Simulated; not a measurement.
# The ZnS/CdS superlattice along [001]: levels across the interface, part 2 of 2

Wanted: how the levels line up in the ZnS/CdS superlattice along [001]. Spin–orbit coupling is left out of the bands throughout.

DFT, LDA, plane-wave PAW, default files, scalar-relativistic.

So far: The structure; Relaxing the atoms; Layer-resolved bands, DOS and potential.

### Step 3. Layer-resolved bands, DOS and potential (continued)

The planar mean, electrostatic potential oscillates, so the rows of the table below give means over windows of 0.5 Å about each position, cut where the curve ends. Its first 14 maxima inside the range that stand out by 2 % of the span (Å: eV): 0.43: -2.18, 2.02: -2.21, 2.89: -2.19, 4.33: -2.22, 5.35: -2.21, 6.79: -2.20, 7.66: -2.22, 9.25: -0.844, 10.69: -0.800, 12.28: -0.795, 13.73: -0.799, 15.17: -0.828, 16.61: -0.821, 18.20: -0.796. Its first 14 minima: 1.16: -2.66, 2.46: -2.64, 3.61: -2.65, 4.91: -2.64, 6.07: -2.66, 7.22: -2.62, 8.09: -2.46, 9.97: -2.34, 11.41: -2.09, 13.00: -2.32, 14.45: -2.1, 15.89: -2.30, 17.48: -2.10, 18.93: -2.34.

From the valence-band maximum. Planar mean, electrostatic potential against z; means over each step:

z (Å), planar mean, electrostatic potential (eV) and a bar from the least value:
```
      0.0      -2.50 ##
      0.5      -2.33 ######
      1.0      -2.59 
      1.5      -2.55 #
      2.0      -2.33 ######
      2.5      -2.52 ##
      3.0      -2.35 #####
      3.5      -2.60 
      4.0      -2.51 ##
      4.5      -2.35 #####
      5.0      -2.49 ###
      5.5      -2.39 #####
      6.0      -2.61 
      6.5      -2.48 ###
      7.0      -2.38 #####
      7.5      -2.43 ####
      8.0      -2.37 #####
      8.5      -2.34 ######
      9.0      -1.45 ########################
      9.5      -1.30 ###########################
     10.0      -2.17 #########
     10.5      -1.25 ############################
     11.0      -1.37 ##########################
     11.5      -2.03 ############
     12.0      -1.31 ###########################
     12.5      -1.31 ###########################
     13.0      -2.14 ##########
     13.5      -1.20 #############################
     14.0      -1.41 #########################
     14.5      -2.03 ############
     15.0      -1.26 ############################
     15.5      -1.35 ##########################
     16.0      -2.14 ##########
     16.5      -1.16 ##############################
     17.0      -1.46 ########################
     17.5      -2.02 ############
     18.0      -1.22 #############################
     18.5      -1.41 #########################
     19.0      -2.15 ##########
     19.5      -1.17 ##############################
     20.0      -1.62 #####################
     20.5      -2.38 #####
     21.0      -2.34 ######
     21.5      -2.39 #####
```

The intensity has structure finer than the step of the table below, so its rows give means over 1 eV, whole bins alone (the curve runs from -14.9 to 1.39 eV). Peaks (eV: height): Zn L-alpha -6.2: 99.5; S K-beta -1.6: 99.9; S K-beta, E along x -1.7: 99.7; S K-beta, E along y -1.7: 99.7; S K-beta, E along z -1.6: 100.

Shapes are the site's partial DOS without matrix elements, which overweights lines from ligand s bands. The intensity by emission energy less the core level's binding energy, zero at the valence-band maximum; means over each step; values in % of the unpolarised maximum:

| emission energy less the core level's binding energy (eV) | Zn L-alpha | S K-beta | S K-beta, E along x | S K-beta, E along y | S K-beta, E along z | S L2,3 |
| --- | --- | --- | --- | --- | --- | --- |
| -14 | 0.303 | 0.350 | 0.351 | 0.351 | 0.348 | 0.234 |
| -13 | 0.605 | 0.577 | 0.576 | 0.576 | 0.577 | 11.0 |
| -12 | 1.17 | 0.777 | 0.771 | 0.771 | 0.790 | 51.2 |
| -11 | 0.809 | 0.747 | 0.750 | 0.750 | 0.741 | 0.558 |
| -10 | 1.14 | 1.09 | 1.10 | 1.10 | 1.08 | 0.124 |
| -9 | 2.13 | 2.24 | 2.23 | 2.23 | 2.24 | 0.0627 |
| -8 | 5.79 | 10.5 | 10.4 | 10.4 | 10.8 | 0.279 |
| -7 | 36.0 | 14.1 | 14.7 | 14.7 | 12.7 | 1.82 |
| -6 | 74.7 | 16.0 | 16.9 | 16.9 | 14.4 | 1.02 |
| -5 | 13.9 | 28.6 | 29.4 | 29.4 | 26.9 | 0.750 |
| -4 | 5.01 | 40.7 | 40.5 | 40.5 | 41.0 | 1.72 |
| -3 | 3.09 | 56.3 | 56.4 | 56.4 | 56.0 | 1.23 |
| -2 | 2.64 | 93.1 | 93.1 | 93.1 | 93.2 | 0.785 |
| -1 | 2.00 | 83.0 | 81.5 | 81.5 | 86.0 | 0.322 |
| 0 | 0.901 | 27.4 | 26.5 | 26.5 | 29.3 | 0.0433 |

Window up to 6.0 eV. Shell moments, by row:

| element | shell | occupied states an atom | centre of occupied part (eV) | rms width of occupied part (eV) | centre up to the window's top (eV) | rms width up to the window's top (eV) |
| --- | --- | --- | --- | --- | --- | --- |
| Zn | 4s | 0.7653 | -6.906 | 3.767 | -0.7906 | 6.196 |
| Zn | 3d | 9.973 | -6.09 | 1.071 | -6.078 | 1.129 |
| S | 3s | 1.859 | -11.4 | 2.472 | -10.48 | 4.347 |
| S | 3p | 5.179 | -2.704 | 1.897 | -2.013 | 2.787 |
| Cd | 5s | 0.7762 | -6.118 | 3.686 | -0.279 | 5.636 |
| Cd | 5p* | 0.2194 | -2.57 | 1.957 | 4.095 | 2.487 |
| Cd | 4d | 9.971 | -7.383 | 1.294 | -7.369 | 1.354 |
| Zn | 4p* | 0.2057 | -2.496 | 1.766 | 4.146 | 2.397 |

The broadened DOS, unweighted empty DOS by E, zero at the valence-band maximum; read off at these points:

| E (eV) | broadened DOS, unweighted empty DOS (states/eV/cell) |
| --- | --- |
| -0.96 | 0 |
| -0.76 | 0 |
| -0.56 | 0 |
| -0.26 | 0 |
| -0.06 | 0 |
| 0.04 | 0 |
| 0.14 | 0 |
| 0.34 | 0 |
| 0.54 | 6.5e-5 |
| 0.74 | 8.7e-4 |
| 1.04 | 0.0106 |
| 1.24 | 0.0287 |
| 1.44 | 0.0685 |
| 1.64 | 0.149 |
| 1.84 | 0.243 |
| 2.04 | 0.327 |
| 2.34 | 0.561 |
| 2.54 | 0.993 |
| 2.74 | 1.77 |
| 2.94 | 2.90 |
| 3.14 | 4.36 |
| 3.34 | 5.97 |
| 3.64 | 8.46 |
| 3.84 | 9.65 |
| 4.04 | 10.2 |
| 4.24 | 10.3 |
| 4.44 | 9.88 |
| 4.64 | 9.10 |
| 4.94 | 8.35 |
| 5.14 | 8.11 |
| 5.34 | 8.84 |

The spectra weight each projected shell by its atomic cross section (Dirac–Hartree–Slater) and angular factor, for unpolarised light with the analyser at 54.7° from the beam. Broadening, on top of any smearing of the DOS itself: a Gaussian of 0.15 eV and a Lorentzian of 0.2 eV plus 0 times the binding energy (full widths), Fermi edge at 20 K. Curves are cut 10 eV under the photon energy, above any shell that the free atom's threshold puts out of reach, or at the lower edge of the window: 11.1 eV at 21.2 eV, 14.9 eV at 40.8 eV, 14.9 eV at 1486.7 eV and 14.9 eV at 9251.7 eV. A star in tables and legends marks shells that hold the states left over by the projection (1.1 % of the filled ones), a stand-in for orbitals that the files don't project on. Dipole terms alone, which is rough above 3 keV; no background, satellites or final-state effects.

Share of each shell in the spectrum's area (%), by photon energy:

| shell | 21.2 eV | 40.8 eV | 1486.7 eV | 9251.7 eV |
| --- | --- | --- | --- | --- |
| Zn 4s | 0.0 | 0.1 | 0.7 | 4.7 |
| Zn 3d | 15.9 | 16.4 | 25.2 | 6.5 |
| S 3s | 0.0 | 1.7 | 8.4 | 29.2 |
| S 3p | 45.4 | 3.1 | 6.1 | 4.0 |
| Cd 5s | 0.0 | 0.0 | 0.6 | 6.2 |
| Cd 4d | 38.4 | 78.6 | 58.8 | 49.0 |

Cross sections used, in Mb an electron:

| shell | 21.2 eV | 40.8 eV | 1486.7 eV | 9251.7 eV |
| --- | --- | --- | --- | --- |
| Zn 4s | 0.018 | 0.047 | 4.0e-4 | 7.9e-6 |
| Zn 3d | 0.39 | 0.76 | 0.0011 | 8.4e-7 |
| S 3s | - | 0.21 | 9.8e-4 | 1.0e-5 |
| S 3p | 1.1 | 0.14 | 2.5e-4 | 5.0e-7 |
| Cd 5s | 0.0084 | 0.029 | 3.6e-4 | 1.0e-5 |
| Cd 4d | 0.96 | 3.6 | 0.0026 | 6.4e-6 |

Regions along c: ZnS middle from 2.4 to 6.3 Å, CdS middle from 13.1 to 17.1 Å.

The largest force component on a free atom is 0.002 eV/Å, so the atoms are at rest for these settings too.

### Step 4. An end member: ZnS

System of this step: ZnS. Symmetry: I-4m2, No. 119, tetragonal system. Conventional cell: a = 3.973 Å, b = 3.973 Å, c = 4.881 Å, α = 90.00°, β = 90.00°, γ = 90.00°. Nearest to Zn lie 4 S at 2.33 Å. Nearest to S lie 4 Zn at 2.33 Å. Farther neighbours and most contacts between anions are not listed.

The pure end member fixes one end of the scale.

input.yaml reads:

```yaml
crystal:
  lattice:
    - [3.9728794501, 0.0, 0.0]
    - [0.0, 3.9728794501, 0.0]
    - [0.0, 0.0, 4.881027701]
  atoms:
    - { symbol: Zn, position: [0.0, 0.0, 0.0] }
    - { symbol: S, position: [0.5, 0.0, 0.25] }
    - { symbol: Zn, position: [0.5, 0.5, 0.5] }
    - { symbol: S, position: [0.0, 0.5, 0.75] }
kpoints:
  mp_grid: { grid: [8, 8, 6] }
scf:
  occupations: { method: fermi_dirac, width: 0.02 }
  n_extra_bands: 8
hamiltonian:
  xc: lda
  pseudopotentials: { kind: paw }
output:
  forces: true
  stress: true
  write_potential: true
  volumetric_format: []
  dos:
    projected: true
    de: 0.05
    e_range: [-30, 12]
    nscf_kmesh: { grid: [12, 12, 10] }
```

Started as:

```console
$ dft run input.yaml --threads 3 --pin off --max-ram 8192MiB --backend cpu --events-out ev --progress --plain --runs-dir out
```

The job ended after 9.9 s (3 threads of Intel Xeon at 2.80GHz (Skylake/Cascade Lake), shared host; peak memory 0.46 GiB; 27 s of CPU time).

Numbers from this step:

```
free energy                                    : -8234.7272 eV
Fermi energy                                   : 6.884 eV
symmetry operations                            : 16
pressure                                       : -3.417 GPa
gap on the k-mesh                              : 1.666 eV
share of occupied states in no projected shell : 0.0111 of the occupied states in the window
```

This run's widths, added to any smearing of the DOS itself: Gaussian 0.2 eV, Lorentzian 0.2 eV. The intensity by binding energy, zero at the valence-band maximum; values in % of the maximum within 13 eV:

| binding energy (eV) | 21.2 eV | 150 eV | 400 eV | 1486.7 eV | 5414.7 eV |
| --- | --- | --- | --- | --- | --- |
| -1 | 0.890 | 0.108 | 0.103 | 0.126 | 0.118 |
| 0 | 3.99 | 0.318 | 0.290 | 0.378 | 0.336 |
| 1 | 48.5 | 3.06 | 2.72 | 3.69 | 3.20 |
| 2 | 68.2 | 4.35 | 3.87 | 5.42 | 5.43 |
| 3 | 48.7 | 3.50 | 3.18 | 4.56 | 5.54 |
| 4 | 15.8 | 2.19 | 2.13 | 3.18 | 5.67 |
| 5 | 38.2 | 5.53 | 5.38 | 7.94 | 15.1 |
| 6 | 29.2 | 37.5 | 37.6 | 38.3 | 22.1 |
| 7 | 25.3 | 21.7 | 21.7 | 21.9 | 11.6 |
| 8 | 1.58 | 1.35 | 1.35 | 1.40 | 0.880 |
| 9 | 0.634 | 0.492 | 0.493 | 0.553 | 0.507 |
| 10 | 0.360 | 0.272 | 0.276 | 0.382 | 0.605 |
| 11 | 0.238 | 0.225 | 0.240 | 0.540 | 1.46 |
| 12 | - | 1.93 | 2.31 | 9.38 | 32.4 |
| 13 | - | 1.44 | 1.77 | 8.00 | 29.6 |
| 14 | - | 0.129 | 0.146 | 0.466 | 1.53 |

From the valence-band maximum. Table of planar mean, electrostatic potential by z:

| z (Å) | planar mean, electrostatic potential (eV) |
| --- | --- |
| 0.00 | -2.85 |
| 0.27 | -2.56 |
| 0.41 | -2.39 |
| 0.68 | -2.64 |
| 0.95 | -2.75 |
| 1.08 | -2.81 |
| 1.36 | -2.81 |
| 1.63 | -2.74 |
| 1.76 | -2.64 |
| 2.03 | -2.39 |
| 2.30 | -2.77 |
| 2.44 | -2.85 |
| 2.71 | -2.56 |
| 2.98 | -2.45 |
| 3.12 | -2.64 |
| 3.39 | -2.75 |
| 3.66 | -2.85 |
| 3.80 | -2.81 |
| 4.07 | -2.74 |
| 4.34 | -2.45 |
| 4.47 | -2.39 |
| 4.75 | -2.77 |

Recipe: projected DOS times atomic cross section and asymmetry factor (linear light, 0° from the polarisation), occupied states only, Fermi edge at 300 K, a Lorentzian width of 0.2 eV growing by 0 eV per eV of binding energy, and a resolution of 0.2 eV. Curves are cut 10 eV under the photon energy, above any shell that the free atom's threshold puts out of reach, or at the lower edge of the window: 11.2 eV at 21.2 eV, 15 eV at 150 eV, 15 eV at 400 eV, 15 eV at 1486.7 eV and 15 eV at 5414.7 eV. Matrix elements of the solid and inelastic losses aren't modelled, nor non-dipole terms, which matter above 3 keV.

Share of each shell in the spectrum's area (%), by photon energy:

| shell | 21.2 eV | 150 eV | 400 eV | 1486.7 eV | 5414.7 eV |
| --- | --- | --- | --- | --- | --- |
| Zn 4s | 0.1 | 0.3 | 0.5 | 2.9 | 13.9 |
| Zn 3d | 19.7 | 87.3 | 87.7 | 70.4 | 26.9 |
| S 3s | 0.0 | 3.5 | 4.4 | 17.5 | 52.8 |
| S 3p | 79.8 | 8.9 | 7.3 | 9.0 | 6.2 |

Cross sections used, in Mb an electron:

| shell | 21.2 eV | 150 eV | 400 eV | 1486.7 eV | 5414.7 eV |
| --- | --- | --- | --- | --- | --- |
| Zn 4s | 0.018 | 0.016 | 0.0038 | 4.0e-4 | 2.8e-5 |
| Zn 3d | 0.39 | 0.51 | 0.066 | 0.0011 | 8.0e-6 |
| S 3s | - | 0.067 | 0.013 | 9.8e-4 | 4.3e-5 |
| S 3p | 1.1 | 0.071 | 0.0092 | 2.5e-4 | 3.5e-6 |

### Step 5. An end member: CdS

System of this step: CdS. It takes space group I-4m2 (No. 119, tetragonal). The conventional cell has a = 3.973 Å, b = 3.973 Å, c = 5.958 Å, α = 90.00°, β = 90.00°, γ = 90.00°. Cd has 4 S at 2.48 Å nearest. S has 4 Cd at 2.48 Å nearest. Farther neighbours and most contacts between anions are not listed.

input.yaml, the sections that differ from step 4:

```yaml
crystal:
  lattice:
    - [3.9728794501, 0.0, 0.0]
    - [0.0, 3.9728794501, 0.0]
    - [0.0, 0.0, 5.9579049258]
  atoms:
    - { symbol: Cd, position: [0.0, 0.0, 0.0] }
    - { symbol: S, position: [0.5, 0.0, 0.25] }
    - { symbol: Cd, position: [0.5, 0.5, 0.5] }
    - { symbol: S, position: [0.0, 0.5, 0.75] }
output:
  forces: true
  stress: true
  write_potential: true
  volumetric_format: []
  dos:
    projected: true
    de: 0.05
    e_range: [-30, 12]
    nscf_kmesh: { grid: [12, 12, 8] }
# kpoints, scf, hamiltonian: as in step 4
```

The job ended after 14 s (3 threads; peak memory 0.52 GiB; 35 s of CPU time).

Numbers from this step:

```
free energy                                    : -17977.2715 eV
Fermi energy                                   : 7.941 eV
pressure                                       : 0.8801 GPa
gap on the k-mesh                              : 0.9029 eV
share of occupied states in no projected shell : 0.0116 of the occupied states in the window
```

Maxima picked by a test of local sharpness, so broad peaks and shoulders can be missing; peaks within 0.45 eV of a curve's cut are left out. Valence peaks, by row:

| photon energy (eV) | binding energy (eV) | height (% of the maximum within 13 eV) | main shell | its share (%) |
| --- | --- | --- | --- | --- |
| 21.2 | 7.637 | 100 | Cd 4d | 89.53 |
| 21.2 | 4.287 | 34.81 | S 3p | 91.54 |
| 21.2 | 1.487 | 68.99 | S 3p | 95.62 |
| 60 | 12.24 | 4.6 | Cd 4d | 57.17 |
| 60 | 7.637 | 100 | Cd 4d | 99.48 |
| 60 | 4.287 | 4.505 | Cd 4d | 68.59 |
| 1487 | 12.24 | 9.949 | S 3s | 70.75 |
| 1487 | 7.637 | 100 | Cd 4d | 99.06 |
| 1487 | 4.287 | 5.718 | Cd 4d | 53.81 |
| 8048 | 12.24 | 36.49 | S 3s | 84.59 |
| 8048 | 7.637 | 100 | Cd 4d | 96.59 |
| 8048 | 4.287 | 16.52 | Cd 5s | 66.54 |

From the valence-band maximum. The planar mean, electrostatic potential by z:

| z (Å) | planar mean, electrostatic potential (eV) |
| --- | --- |
| 0.00 | -2.39 |
| 0.15 | -2.24 |
| 0.30 | -1.86 |
| 0.45 | -1.39 |
| 0.60 | -0.989 |
| 0.74 | -0.863 |
| 0.89 | -1.10 |
| 1.04 | -1.54 |
| 1.19 | -1.93 |
| 1.34 | -2.12 |
| 1.64 | -2.12 |
| 1.79 | -1.93 |
| 1.94 | -1.54 |
| 2.09 | -1.10 |
| 2.23 | -0.863 |
| 2.38 | -0.989 |
| 2.53 | -1.39 |
| 2.68 | -1.86 |
| 2.83 | -2.24 |
| 2.98 | -2.39 |
| 3.13 | -2.24 |
| 3.28 | -1.86 |
| 3.43 | -1.39 |
| 3.57 | -0.989 |
| 3.72 | -0.863 |
| 3.87 | -1.10 |
| 4.02 | -1.54 |
| 4.17 | -1.93 |
| 4.47 | -2.17 |
| 4.62 | -2.12 |
| 4.77 | -1.93 |
| 4.92 | -1.54 |
| 5.06 | -1.10 |
| 5.21 | -0.863 |
| 5.36 | -0.989 |
| 5.51 | -1.39 |
| 5.66 | -1.86 |
| 5.81 | -2.24 |

The spectra weight each projected shell by its atomic cross section (Dirac–Hartree–Slater) and angular factor, for linear light with the analyser at 30° from the polarisation. Broadening, on top of any smearing of the DOS itself: a Gaussian of 0.15 eV and a Lorentzian of 0.2 eV plus 0.08 times the binding energy (full widths), Fermi edge at 20 K. Curves are cut 10 eV under the photon energy, above any shell that the free atom's threshold puts out of reach, or at the lower edge of the window: 11.1 eV at 21.2 eV, 14.3 eV at 60 eV, 14.3 eV at 1486.7 eV and 14.3 eV at 8047.8 eV. Dipole terms alone, which is rough above 3 keV; no background, satellites or final-state effects.

How the area divides among the shells (%):

| shell | 21.2 eV | 60 eV | 1486.7 eV | 8047.8 eV |
| --- | --- | --- | --- | --- |
| Cd 5s | 0.0 | 0.1 | 1.2 | 9.7 |
| Cd 4d | 42.0 | 93.3 | 86.8 | 62.7 |
| S 3s | 0.0 | 2.3 | 7.7 | 25.0 |
| S 3p | 57.6 | 4.3 | 4.2 | 2.2 |

Cross sections used, in Mb an electron:

| shell | 21.2 eV | 60 eV | 1486.7 eV | 8047.8 eV |
| --- | --- | --- | --- | --- |
| Cd 5s | 0.0084 | 0.029 | 3.6e-4 | 1.4e-5 |
| Cd 4d | 0.96 | 2.1 | 0.0026 | 1.1e-5 |
| S 3s | - | 0.19 | 9.8e-4 | 1.5e-5 |
| S 3p | 1.1 | 0.18 | 2.5e-4 | 8.4e-7 |

### Step 6. Results

```
valence top of CdS above that of ZnS : -0.13 eV (mean potential over one period in the middle of each side, tied to the strained bulks)
gaps of the strained bulks           : ZnS 1.67 eV, CdS 0.90 eV
```

The valence top of CdS above that of ZnS comes to -0.13 eV. Step by step: the mean potential in the middle of the ZnS side and of the CdS side, each less its bulk's mean potential counted from that bulk's valence top, puts the two valence tops at +0.20 and +0.07 eV on the superlattice's scale. A full set of core levels wasn't obtained in this session. At 21.2 eV the valence spectrum has its highest listed peaks within 10.7 eV at 1.6 eV (S 3p), 6.4 eV (Zn 3d), 7.5 eV (Cd 4d) and 7.7 eV (Cd 4d). At 1486.7 eV the valence spectrum has its highest listed peaks within 13 eV at 6.2 eV (Zn 3d) and 7.5 eV (Cd 4d). The shell named is the one with most of the intensity, cross sections included, not always the one with most states there. In the main run, from 1486.7 eV towards hard X-rays the S 3s share grows by 21 points, as its cross section falls more slowly with photon energy than those of the shells it gains on. Semilocal functionals put filled localised shells such as Zn 3d too near the top of the filled states. Spin–orbit coupling is left out, which matters for the heavy atoms here. The offset carries the semilocal error of both valence tops and lacks spin–orbit coupling, and each side is only a few planes thick. Semilocal gaps are too small as a rule.

[Logs are printed without paths, hosts, clocks, repeated set-up lines and the standing remarks that a program may print on its own settings, such as how far it seeks lower states.]

[Hosts, paths, dates, database ids (printed as entryN), source tags and the programs' standing remarks are cut or masked in the printed files.]

[Maps of the electrostatic potential energy from the program leave out the sawtooth potential of an applied field or a dipole correction, so their vacuum need not be flat; work functions include it.]
